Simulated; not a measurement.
# One crystal, many levels of theory: MoSeS (2H monolayer (Janus))

Which level of theory is worth its cost for the gap of MoSeS (2H monolayer (Janus))?

Calculated with an electronic-structure code; density functionals, hybrids and G0W0, plane waves, PAW.

**Experimental background.**

- Gap 1.755 eV: optical gap, A-exciton transition energy from PL; photoluminescence; 77 K; monolayer (exfoliated MoSe2 monolayer thermally sulfurized at 800 C) on SiO2/Si (“Lifetime of Excitons in Janus Monolayer MoSSe Prepared from Exfoliated MoSe2”, 2021, arxiv:2112.11211).

Most raw output is cut from this account.

In doubt: masses and optical values from hybrid runs of this build are listed as unsure (step 8), which bears on the screening that GW takes from such a start.

## (1) The structure

The cell holds 3 atoms: 1 Mo, 1 S and 1 Se. Its edges and angles: a = 3.252 Å, b = 3.252 Å, c = 29.700 Å, α = 90.0°, β = 90.0°, γ = 120.0°. Vacuum lies along c.

The structure was relaxed with PBE. The runs that relaxed it are not among those shown. The Coulomb interaction is cut off across the vacuum.

## (2) PBE on the 6×6×1 mesh

The cheap functional maps the bands first; the places of the edges decide which points the dearer methods must see.

This step: DFT, PBE, plane waves, PAW; PAW set soft_1.

input.yaml

```yaml
crystal:
  lattice:
    - [3.2515925541, 0.0, 0.0]
    - [-1.625796277, 2.8159617546, 0.0]
    - [0.0, 0.0, 29.7]
  atoms:
    - { symbol: Mo, position: [0.3333333333, 0.6666666667, 0.5029576217] }
    - { symbol: S, position: [0.6666666667, 0.3333333333, 0.554386657] }
    - { symbol: Se, position: [0.6666666667, 0.3333333333, 0.445613343] }
  periodic: [true, true, false]
kpoints:
  mp_grid: { grid: [6, 6, 1] }
  band_path:
    path:
      - [0, 0, 0]
      - [0.5, 0, 0]
      - [0.3333333333333, 0.3333333333333, 0]
      - [0, 0, 0]
    npoints: 10
hamiltonian:
  xc: pbe
  pseudopotentials: { kind: paw, paw: { folder: soft_1 } }
scf:
  occupations: { method: fermi_dirac, width: 0.02 }
  n_extra_bands: 5
output:
  eigenvalues: true
  write_density: true
  write_potential: true
  elf: true
  volumetric_format: npy
```

Started as:

```
$ dft run input.yaml --threads 4 --pin off --max-ram 17510MiB --backend cpu --events-out ev --progress --plain --runs-dir out
```

It took 4.6 s on 4 threads of Arm Neoverse V1, shared host; peak memory 0.52 GiB.

This step gave:

| Property | Result |
| --- | --- |
| filled bands | 18 |
| gap | 1.550 eV |
| valence top at | Γ |
| conduction bottom at | K |
| least direct gap | 1.563 eV |
| cell height | 29.70 Å |
| thickness between outer atoms | 3.231 Å |
| ionisation potential (top face) | 6.021 eV |
| electron affinity (top face) | 4.472 eV |

The gap is indirect, with the least direct gap 0.014 eV higher.

## (3) PBE+SOC on the 9×9×1 mesh

Spin-orbit coupling can split or shift the edges; a non-collinear run measures by how much.

This step: DFT, PBE with spin-orbit coupling, plane waves, PAW; PAW set soft_1.

input.yaml, as its differences from that of step 2:

```diff
@@ -11,3 +11,3 @@
 kpoints:
-  mp_grid: { grid: [6, 6, 1] }
+  mp_grid: { grid: [9, 9, 1] }
   band_path:
@@ -21,11 +21,10 @@
   xc: pbe
-  pseudopotentials: { kind: paw, paw: { folder: soft_1 } }
+  pseudopotentials: { kind: paw_fr, paw: { folder: soft_1 } }
 scf:
-  occupations: { method: fermi_dirac, width: 0.02 }
-  n_extra_bands: 5
+  occupations: { method: fixed }
+  n_extra_bands: 10
+magnetization:
+  noncollinear: true
+  spin_orbit: true
 output:
   eigenvalues: true
-  write_density: true
-  write_potential: true
-  elf: true
-  volumetric_format: npy
```

The job ended after 30 s (4 threads; peak memory 1.3 GiB).

Numbers from this step:

| Property | Result |
| --- | --- |
| filled bands | 36 |
| gap | 1.470 eV |
| valence top at | K |
| conduction bottom at | K |
| least direct gap | 1.470 eV |
| cell height | 29.70 Å |
| thickness between outer atoms | 3.231 Å |
| ionisation potential (top face) | 5.950 eV |
| electron affinity (top face) | 4.480 eV |

The gap stands −0.08 eV against PBE, and the valence top moves to (0.333, 0.333, 0.000).

## (4) r2SCAN on the 9×9×1 mesh

The meta-GGA depends on the orbitals through the kinetic-energy density, which usually opens the gap somewhat.

This step: DFT, r2SCAN, plane waves, PAW; PAW set soft_1.

input.yaml, the sections that differ from step 3:

```yaml
kpoints:
  mp_grid: { grid: [9, 9, 1] }
  band_path:
    path: [[0.0, 0.0, 0.0], [0.5, 0.0, 0.0], [0.3333333333, 0.3333333333, 0.0]]
    npoints: 1
hamiltonian:
  xc: r2scan
  pseudopotentials: { kind: paw, paw: { folder: soft_1 } }
scf:
  occupations: { method: fixed }
  n_extra_bands: 5
# crystal, output: as in step 3
# magnetization: removed
```

Elapsed: 8.2 s, on 4 threads; peak memory 0.95 GiB; 31 s of CPU time.

Numbers from this step:

| Item | Value |
| --- | --- |
| gap | 1.626 eV |
| valence top at | Γ |
| conduction bottom at | K |
| least direct gap | 1.660 eV |
| ionisation potential (top face) | 6.218 eV |
| electron affinity (top face) | 4.592 eV |

The gap stands +0.08 eV against PBE.

## (5) HSE06 on the 6×6×1 mesh

The screened hybrid is the usual rung above semilocal functionals: a quarter of exact exchange, cut off beyond a few ångström.

This step: DFT, HSE06, plane waves, PAW; PAW set soft_1.

input.yaml, as its differences from that of step 4:

```diff
@@ -11,3 +11,3 @@
 kpoints:
-  mp_grid: { grid: [9, 9, 1] }
+  mp_grid: { grid: [6, 6, 1] }
   band_path:
@@ -16,3 +16,3 @@
 hamiltonian:
-  xc: r2scan
+  xc: hse06
   pseudopotentials: { kind: paw, paw: { folder: soft_1 } }
@@ -21,3 +21,8 @@
   n_extra_bands: 5
+  convergence: { dr2_threshold: 1.0e-10 }
 output:
   eigenvalues: true
+  write_density: true
+  write_potential: true
+  elf: true
+  volumetric_format: npy
```

Run time: 49 s. Hardware: 4 threads; peak memory 3.5 GiB; 3.1 min of CPU time.

Numbers from this step:

```yaml
gap: 2.014 eV
valence_top_at: K
conduction_bottom_at: K
least_direct_gap: 2.014 eV
ionisation_potential_top_face: 6.467 eV
electron_affinity_top_face: 4.454 eV
```

The gap stands +0.46 eV against PBE, and the valence top moves to (0.333, 0.333, 0.000).

## (6) PBE0 on the 6×6×1 mesh

PBE0 keeps its quarter of exact exchange at all distances, which suits crystals with ε∞ near 4 best.

This step: DFT, PBE0, plane waves, PAW; PAW set soft_1.

input.yaml, as its differences from that of step 5:

```diff
@@ -16,3 +16,3 @@
 hamiltonian:
-  xc: hse06
+  xc: pbe0
   pseudopotentials: { kind: paw, paw: { folder: soft_1 } }
@@ -21,8 +21,3 @@
   n_extra_bands: 5
-  convergence: { dr2_threshold: 1.0e-10 }
 output:
   eigenvalues: true
-  write_density: true
-  write_potential: true
-  elf: true
-  volumetric_format: npy
```

It took 47 s on 4 threads; peak memory 3.5 GiB; 2.9 min of CPU time.

Numbers from this step:

```
gap                             : 2.677 eV
valence top at                  : K
conduction bottom at            : K
least direct gap                : 2.677 eV
ionisation potential (top face) : 6.815 eV
electron affinity (top face)    : 4.138 eV
```

The gap stands +1.13 eV against PBE, and the valence top moves to (0.333, 0.333, 0.000).

## (7) G0W0@PBE, 6×6×1 mesh, 527 empty bands, screening to 90 eV, PAW set soft_1 files

Now the one-shot GW correction: screening in the RPA, then the self-energy of the levels asked for. This step takes PAW set soft_1 files.

This step: G0W0 on PBE, plane waves, PAW; PAW set soft_1.

input.yaml, as its differences from that of step 6:

```diff
@@ -12,7 +12,4 @@
   mp_grid: { grid: [6, 6, 1] }
-  band_path:
-    path: [[0.0, 0.0, 0.0], [0.5, 0.0, 0.0], [0.3333333333, 0.3333333333, 0.0]]
-    npoints: 1
 hamiltonian:
-  xc: pbe0
+  xc: pbe
   pseudopotentials: { kind: paw, paw: { folder: soft_1 } }
@@ -20,4 +17,8 @@
   occupations: { method: fixed }
-  n_extra_bands: 5
-output:
-  eigenvalues: true
+  convergence: { dr2_threshold: 1.0e-10 }
+gw:
+  n_empty_bands: 527
+  ecut_chi: 90.0
+  qp_bands: [v2, c2]
+  qp_kpoints: band_edges
+  screening: { model: contour_deformation }
```

The job ended after 6 min (4 threads; peak memory 5.1 GiB; 23 min of CPU time).

This step gave:

- bands summed: 545
- plane waves in the screening matrix: 567
- G0W0 gap on the mesh: 2.254 eV
- k of the valence top: 0.3333, 0.3333, 0
- k of the conduction bottom: 0.3333, 0.3333, 0
- starting gap on the mesh: 1.550 eV
- least direct G0W0 gap on the computed points: 2.254 eV

The gap on the mesh goes from 1.55 eV to 2.25 eV, a correction of +0.70 eV. Between the two edge states, bare exchange in place of the xc potential would open the gap by 4.77 eV, and correlation takes back 4.08 eV.

## (8) G0W0@HSE06, 6×6×1 mesh, 245 empty bands, screening to 54 eV, PAW set soft_1 files

The same correction from a different start measures what one shot leaves open. Bands and cutoff are not those of the step before, so part of the change comes from them.

This step: G0W0 on HSE06, plane waves, PAW; PAW set soft_1.

input.yaml, as its differences from that of step 7:

```diff
@@ -13,3 +13,3 @@
 hamiltonian:
-  xc: pbe
+  xc: hse06
   pseudopotentials: { kind: paw, paw: { folder: soft_1 } }
@@ -17,6 +17,5 @@
   occupations: { method: fixed }
-  convergence: { dr2_threshold: 1.0e-10 }
 gw:
-  n_empty_bands: 527
-  ecut_chi: 90.0
+  n_empty_bands: 245
+  ecut_chi: 54.0
   qp_bands: [v2, c2]
```

Wall time 3.8 min (4 threads); peak memory 3.5 GiB.

Numbers from this step:

| Item | Value |
| --- | --- |
| bands summed | 263 |
| plane waves in the screening matrix | 209 |
| G0W0 gap on the mesh | 2.472 eV |
| k of the valence top | 0.3333, 0.3333, 0 |
| k of the conduction bottom | 0.3333, 0.3333, 0 |
| starting gap on the mesh | 2.013 eV |
| least direct G0W0 gap on the computed points | 2.472 eV |

Against the run with 6×6×1 mesh, 527 empty bands, screening to 90 eV, PAW set soft_1 files on PBE, the gap moves by +0.22 eV, while the start moved by +0.46 eV.

## (9) The ladder

Times are wall times on 4 threads of Arm Neoverse V1, shared host, good to a factor of about two. G0W0 rows are gaps on the mesh, lowered by the amount that the mesh misses the start's edges, a rough step that assumes the same correction there, and left as they are where G0W0 moved an edge. Each GW time includes its own self-consistent start, and the row with a band path holds that path's cost.

| level | mesh | empty bands, cutoff | gap (eV) | least direct gap (eV) | time |
| --- | --- | --- | --- | --- | --- |
| PBE | 6×6×1 | - | 1.55 | 1.56 | 4.6 s |
| PBE+SOC | 9×9×1 | - | 1.47 | 1.47 | 30 s |
| r2SCAN | 9×9×1 | - | 1.63 | 1.66 | 8.2 s |
| HSE06 | 6×6×1 | - | 2.01 | 2.01 | 49 s |
| PBE0 | 6×6×1 | - | 2.68 | 2.68 | 47 s |
| G0W0@PBE | 6×6×1 | 527, 90 eV | 2.25 | - | 6 min |
| G0W0@HSE06 | 6×6×1 | 245, 54 eV | 2.47 | - | 3.8 min |

## (10) Results

```yaml
pbe: 1.55 eV
pbe_soc: 1.47 eV
r2scan: 1.63 eV
hse06: 2.01 eV
pbe0: 2.68 eV
g0w0_pbe: 2.25 eV (545 bands)
g0w0_hse06: 2.47 eV (263 bands)
how_g0w0_is_read: gap on the mesh, lowered by the amount that the mesh misses the start's edges, a rough step that assumes the same correction there
known_limits: not at the basis limit; coarse mesh for a sheet; no spin-orbit coupling
```

What this shows: The lowest rung within 0.25 eV of G0W0@PBE is HSE06 (2.01 eV). Of the functionals, HSE06 lies nearest G0W0@PBE (−0.24 eV), at 0.14 times its time. The G0W0 values span 0.22 eV over their starting points, which themselves span 0.46 eV; the highest and lowest are at different counts of bands, so the spread is not like for like. PBE0 lies 0.66 eV above HSE06, from the long-range exchange that HSE06 screens away. Spin-orbit coupling changes the PBE gap by −0.08 eV; only rows marked SOC hold it. The G0W0 rows differ in bands and cutoff, so their differences hold a basis part of either sign. Against experiment, by G0W0@PBE: the direct gap of 2.25 eV lies +0.50 eV from the measured 1.755 eV (exciton, 77 K, on SiO2/Si, 2021). An exciton line or allowed optical edge lies below the quasiparticle gap by the binding energy; a forbidden edge can push the onset above it. The computed sheet is free-standing; a substrate or cover screens it further and lowers both gap and binding, while the exciton line moves little. The calculation has static nuclei and no excitons; a measured gap holds zero-point and thermal motion, which mostly lowers it. Bands and cutoff are finite, so the gap is not at the basis limit. The miss can reach some tenths of an eV and take either sign; the mesh is an error of its own. The mesh in the plane is coarse for a sheet; gap and any exciton binding can still move on denser ones.

[Paths, hosts, dates, memory and timing lines, banners, echoed tables and standing remarks are left out of the program output.]

[Logs are printed without paths, hosts, clocks, repeated set-up lines and the standing remarks that a program may print on its own settings, such as how far it seeks lower states.]

[Runs of the session that timed out or met a known fault of the program may be left out.]

[Cells called generated may have been cut or substituted from an entry of the Crystallography Open Database or the Materials Project.]

[Hosts, paths, dates, database ids (printed as entryN), source tags and the programs' standing remarks are cut or masked in the printed files.]
